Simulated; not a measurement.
**LiAl3 (Pm-3m): relaxing the cell for a phonon run**

Task: relax LiAl3 (Pm-3m) tightly.

Calculated with an electronic-structure code; DFT PBEsol, scalar-relativistic, plane waves, PAW; PAW set soft_1.

**1. The starting structure**

Symmetry: Pm-3m, No. 221, cubic system. The conventional cell has a = 3.996 Å, b = 3.996 Å, c = 3.996 Å, α = 90.00°, β = 90.00°, γ = 90.00°. Nearest to Li lie 12 Al at 2.83 Å. Nearest to Al lie 4 Li at 2.83 Å and 8 Al at 2.83 Å. Farther neighbours are not listed.

**2. A coarse first look**

A quick single point on a coarse mesh tells whether the cell has a gap and how far it is from rest, which sets the k mesh and smearing that follow.

Input file input.yaml:

```yaml
crystal:
  lattice:
    - [3.995837, 0.0, 0.0]
    - [0.0, 3.995837, 0.0]
    - [0.0, 0.0, 3.995837]
  atoms:
    - { symbol: Li, position: [0.0, 0.0, 0.0] }
    - { symbol: Al, position: [0.5, 0.5, 0.0] }
    - { symbol: Al, position: [0.5, 0.0, 0.5] }
    - { symbol: Al, position: [0.0, 0.5, 0.5] }
kpoints:
  mp_grid: { grid: [4, 4, 4] }
hamiltonian:
  xc: pbesol
  pseudopotentials: { kind: paw, paw: { folder: soft_1 }, xc_functional: pbe }
scf:
  occupations: { method: gaussian, width: 0.1 }
output:
  forces: true
  stress: true
  eigenvalues: true
```

Run with:

```console
$ dft run input.yaml --threads 4 --pin off --max-ram 10240MiB --backend cpu --events-out ev --progress --plain --runs-dir out
```

Numbers of over 12 decimals in the logs are rounded to 6 here.

The program printed:

```text
Engine: dft, aarch64-unknown-linux-gnu
Pseudopotentials: kind: paw
Pseudopotential: Li, paw, valence charge 3, recommended cutoff 420 eV (normal), soft_1/Li.paw
Pseudopotential: Al, paw, valence charge 3, recommended cutoff 420 eV (normal), soft_1/Al.paw
Functional definition: PBEsol
  exchange = pbesol_x
  correlation = pbesol_c
Crystal: 4 atoms, lattice volume = 63.800 Å³
[...]
k-point 0: bands = ["-38.8627", "-3.4619", "4.5779", "4.5779", "4.5779", "5.8798", "5.8798", "7.7975", "12.9321", "12.9321"]
  k-point 1: bands = ["-38.8625", "-2.9455", "1.6150", "5.0981", "5.0981", "6.4432", "7.3386", "9.4803", "9.4803", "10.5017"]
  k-point 2: bands = ["-38.8623", "-1.8865", "-0.4789", "6.3093", "6.3093", "7.2008", "7.2008", "7.6380", "7.9334", "8.2887"]
  k-point 9: bands = ["-38.8617", "1.9907", "2.7159", "2.7159", "2.7159", "3.1987", "3.1987", "3.1987", "7.5853", "18.4568"]
[key lines of the parts left out:]
SCF converged after 6 iterations
Free energy (F): -1776.834307 eV
Fermi energy:    6.513327 eV
P = ⅓ Tr σ = 0.3459 GPa (3.459 kbar)
```

Wall time 0.32 s (4 threads of Arm Neoverse V1, shared host); peak memory 0.29 GiB.

Numbers from this step:

```
pressure          : 0.3459 GPa
volume per atom   : 15.95 Å³
gap on the k-mesh : 0 eV
```

The coarse mesh shows no gap and a pressure of 0.3 GPa.

**3. Bringing the structure to rest**

Harmonic phonons are second derivatives at a point where the forces vanish, and they are wanted at zero stress, so atoms and cell are relaxed first.

input.yaml, as its differences from that of step 2:

```diff
@@ -11,3 +11,3 @@
 kpoints:
-  mp_grid: { grid: [4, 4, 4] }
+  mp_grid: { grid: [10, 10, 10] }
 hamiltonian:
@@ -21 +21,6 @@
   eigenvalues: true
+relax:
+  adjacent_minimum: "off"
+  f_tol: 0.005
+  max_steps: 80
+  cell: { stress_tol: 0.05 }
```

The program printed:

```text
[...]
Crystal: 4 atoms, lattice volume = 63.800 Å³
Basis set: ecut = 420 eV, 1237 PW (Γ), exchange–correlation on 54×54×54 points (8 copies of the dense FFT grid, shifted against one another)
Bands: 10, of which v1, the nominal top of the filled ones, is band 6 counted from 1 (5 counted from 0)
Symmetry: 48 space group operations
[...]
k-points: 56 of 1000
[...]
SCF iter   1: F=—  HF=-1777.187211 eV  |F-HF|=—  |Δ(HF+E_count)|=         —  Δρ=2.07e-2  dr2=3.55e-1  ethr=3.10e-3  ⟨swp⟩=5.9  Hψ=4178  notcnv=0
[...]
SCF iter   7: F=-1776.991626 eV  HF=-1776.991626 eV  |F-HF|=9.69e-11  |Δ(HF+E_count)|=   3.39e-9  Δρ=4.43e-7  dr2=1.43e-10  ethr=1.65e-10  ⟨swp⟩=1.4  Hψ=1711  notcnv=0
SCF 1 converged in 7 iterations: F = -1776.991626 eV  dr2 = 1.43e-10
[...]
relax step   1: F+E_penalty+E_count = -1776.99162607 eV  Δ(F+E_penalty+E_count) = +0.000e0 eV  max|allowed force component| = 5.711e-31 eV/Å  Δτ_max = 0.0000 Å  P = +0.267 GPa  Ω = 63.800 Å³  (7 SCF iters, dr2 threshold 1.00e-7 eV, accepted)
Crystal: 4 atoms, lattice volume = 64.124 Å³
[...]
iter 1 solved again at ethr=4.39e-8 eV; its pass at ethr=3.10e-3 eV (dr2=5.27e-6 eV) is discarded
[...]
SCF iter   3: F=-1776.991768 eV  HF=-1776.991768 eV  |F-HF|=8.28e-11  |Δ(HF+E_count)|=   2.13e-6  Δρ=8.46e-7  dr2=4.07e-10  ethr=1.48e-9  ⟨swp⟩=2.8  Hψ=2026  notcnv=0
SCF 2 converged in 3 iterations: F = -1776.991768 eV  dr2 = 4.07e-10
relax step   2: F+E_penalty+E_count = -1776.99176798 eV  Δ(F+E_penalty+E_count) = -1.419e-4 eV  max|allowed force component| = 2.321e-31 eV/Å  Δτ_max = 0.0000 Å  P = -0.079 GPa  Ω = 64.124 Å³  energy of the carried Pulay correction = -4.651e-5 eV  (3 SCF iters, dr2 threshold 1.78e-7 eV, accepted)
Crystal: 4 atoms, lattice volume = 64.050 Å³
[...]
SCF iter   3: F=-1776.991797 eV  HF=-1776.991797 eV  |F-HF|=3.74e-10  |Δ(HF+E_count)|=   1.09e-7  Δρ=6.59e-7  dr2=5.74e-10  ethr=1.29e-10  ⟨swp⟩=4.0  Hψ=1729  notcnv=0
SCF 3 converged in 3 iterations: F = -1776.991797 eV  dr2 = 5.74e-10
relax step   3: F+E_penalty+E_count = -1776.99179701 eV  Δ(F+E_penalty+E_count) = -2.903e-5 eV  max|allowed force component| = 3.575e-31 eV/Å  Δτ_max = 0.0000 Å  P = -0.001 GPa  Ω = 64.050 Å³  energy of the carried Pulay correction = -3.588e-5 eV  (3 SCF iters, dr2 threshold 1.55e-8 eV, accepted)
[...]
SCF iter   3: F=-1776.991838 eV  HF=-1776.991838 eV  |F-HF|=1.02e-10  |Δ(HF+E_count)|=  1.66e-10  Δρ=6.32e-7  dr2=3.05e-11  ethr=1.00e-12  ⟨swp⟩=5.5  Hψ=2750  notcnv=0
SCF 4 converged in 3 iterations: F = -1776.991838 eV  dr2 = 3.05e-11
relax step   4: F+E_penalty+E_count = -1776.99183776 eV  Δ(F+E_penalty+E_count) = -4.075e-5 eV  max|allowed force component| = 1.094e-31 eV/Å  Δτ_max = 0.0000 Å  P = +0.001 GPa  Ω = 64.050 Å³  stress off target by 8.46e-4 GPa  SCF on the basis re-selected at this cell (its energy is not comparable with the rows above)  (3 SCF iters)
basis re-selected at this cell: Δ(F+E_penalty+E_count) = -4.075e-5 eV, ΔP = +0.001 GPa vs the last step (what re-selecting the basis moved, of the pressure what is left beyond the Pulay correction that the steps carried, after the strain that the cell walked since its last selection, with what the two solves' SCF thresholds leave and, on support functions, any second-order correction that the steps lacked; it is no m [...]
SCF converged after 3 iterations
Free energy (F): -1776.991838 eV
[...]
Internal energy: -1776.982708 eV  (E = F + TS)
E sigma→0 (E₀):  -1776.987273 eV
Entropy (-TS):   -0.009129 eV (-2.282 meV/atom)
Fermi energy:    6.537055 eV
[...]
--- Stress (GPa, compression-positive) ---
        0.000846       0.000000      -0.000000
        0.000000       0.000846      -0.000000
       -0.000000      -0.000000       0.000846
  P = ⅓ Tr σ = 0.0008 GPa (0.008 kbar)
--- Band table (eV; the first three rows and the last of 56) ---
[...]
--- Relaxed structure (3 steps of the walk, 3 accepted, 1 SCFs on fresh bases) ---
  F+E_penalty+E_count = -1776.99183776 eV   max|allowed force component| = 1.094e-31 eV/Å   (the final SCF, on the basis selected at the relaxed cell)
  cell:  # Å, volume = 64.0501 Å³
    - [4.001044, 0, 0]
    - [0, 4.001044, 0.0]
    - [0, 0.0, 4.001044]
  atoms:
    - { symbol: Li, position: [0, 0, 0] }
    - { symbol: Al, position: [0.5, 0.5, 0] }
    - { symbol: Al, position: [0.5, 0, 0.5] }
    - { symbol: Al, position: [0, 0.5, 0.5] }
```

Elapsed: 2.8 s, on 4 threads; peak memory 0.33 GiB; 10 s of CPU time.

The steps of the relaxation:

```csv
step,energy less that of the first step (eV),largest force component (eV/Å),pressure (GPa),volume (Å³)
1,0.0000,0.0000,0.27,63.80
2,-0.0001,0.0000,-0.08,64.12
3,-0.0002,0.0000,0.00,64.05
4*,-0.0002,0.0000,0.00,64.05
```

Relaxation steps marked * repeat the geometry before them on a plane-wave basis chosen anew for their cell, so energy and pressure can jump there.

The run keeps the 48 symmetry operations that it works with, so distortions that break them were not tested.

```csv
"conventional cell, symmetrised",before,after,change
a (Å),3.996,4.001,+0.1 %
b (Å),3.996,4.001,+0.1 %
c (Å),3.996,4.001,+0.1 %
volume (Å³/atom),15.95,16.01,+0.4 %
```

Final coordinates:

```xyz
4
Lattice="4.0010 0.0000 0.0000 0.0000 4.0010 0.0000 0.0000 0.0000 4.0010" Properties=species:S:1:pos:R:3 pbc="T T T"
Li    0.0000    0.0000    0.0000
Al    2.0005    2.0005    0.0000
Al    2.0005    0.0000    2.0005
Al    0.0000    2.0005    2.0005
```

This step gave:

```
pressure        : 8.46e-4 GPa
volume per atom : 16.01 Å³
```

In this step the volume went from 15.95 to 16.01 Å³/atom.

**4. Tight relaxation**

Phonons need a cell at rest on their own settings, so the relaxation is repeated with tight tolerances on forces and stress on the k mesh and occupations of the first response run.

input.yaml, the sections that differ from step 3:

```yaml
crystal:
  lattice:
    - [4.0010441042, 0.0, 0.0]
    - [0.0, 4.0010441042, 0.0]
    - [0.0, 0.0, 4.0010441042]
  atoms:
    - { symbol: Li, position: [0.0, 0.0, 0.0] }
    - { symbol: Al, position: [0.5, 0.5, 0.0] }
    - { symbol: Al, position: [0.5, 0.0, 0.5] }
    - { symbol: Al, position: [0.0, 0.5, 0.5] }
kpoints:
  mp_grid: { grid: [12, 12, 12] }
scf:
  occupations: { method: methfessel_paxton, width: 0.2 }
relax:
  adjacent_minimum: "off"
  f_tol: 0.001
  max_steps: 60
  cell: { stress_tol: 0.01 }
# hamiltonian, output: as in step 3
```

The program printed:

```text
[...]
Crystal: 4 atoms, lattice volume = 64.050 Å³
Basis set: ecut = 420 eV, 1237 PW (Γ), exchange–correlation on 54×54×54 points (8 copies of the dense FFT grid, shifted against one another)
Bands: 10, of which v1, the nominal top of the filled ones, is band 6 counted from 1 (5 counted from 0)
[... 1 set-up line as in the run before ...]
[...]
k-points: 84 of 1728
[...]
--- Relaxed structure (2 steps of the walk, 2 accepted, 1 SCFs on fresh bases) ---
[...]
cell:  # Å, volume = 64.0120 Å³
    - [4.000249, 0, 0.0]
    - [0, 4.000249, 0]
    - [0.0, 0, 4.000249]
  atoms:
    - { symbol: Li, position: [0, 0, 0] }
    - { symbol: Al, position: [0.500000, 0.500000, 0] }
    - { symbol: Al, position: [0.500000, 0, 0.500000] }
    - { symbol: Al, position: [0, 0.500000, 0.500000] }
[key lines of the parts left out:]
SCF converged after 4 iterations
Free energy (F): -1776.996258 eV
Fermi energy:    6.537875 eV
P = ⅓ Tr σ = 0.0093 GPa (0.093 kbar)
```

The job ended after 3.2 s (4 threads; peak memory 0.37 GiB).

Little changed from the start: no atom moved by 0.005 Å and no cell edge by 0.1 %.

Numbers from this step:

```yaml
pressure: 0.009307 GPa
volume_per_atom: 16.00 Å³
```

The forces vanish by symmetry and the pressure is 0.009 GPa, within the tolerances set. The cell now holds 16.00 Å³/atom.

**5. What came out**

| Quantity | Value |
| --- | --- |
| space group after relaxation (within 0.01 Å) | Pm-3m |
| lattice constant a | 4.000 Å |
| lattice constant b | 4.000 Å |
| lattice constant c | 4.000 Å |
| volume per atom | 16.0 Å³ |

**Reading.** The forces vanish by symmetry and the pressure is 0.009 GPa, within the tolerances set. The cell now holds 16.00 Å³/atom. The relaxation keeps the symmetry of its start, so it says nothing on stability against lower symmetry. The PAW files were made for PBE and serve the other functionals too.

[Logs are printed without paths, hosts, clocks, repeated set-up lines and the standing remarks that a program may print on its own settings, such as how far it seeks lower states.]

[Hosts, paths, dates, database ids (printed as entryN), source tags and the programs' standing remarks are cut or masked in the printed files.]
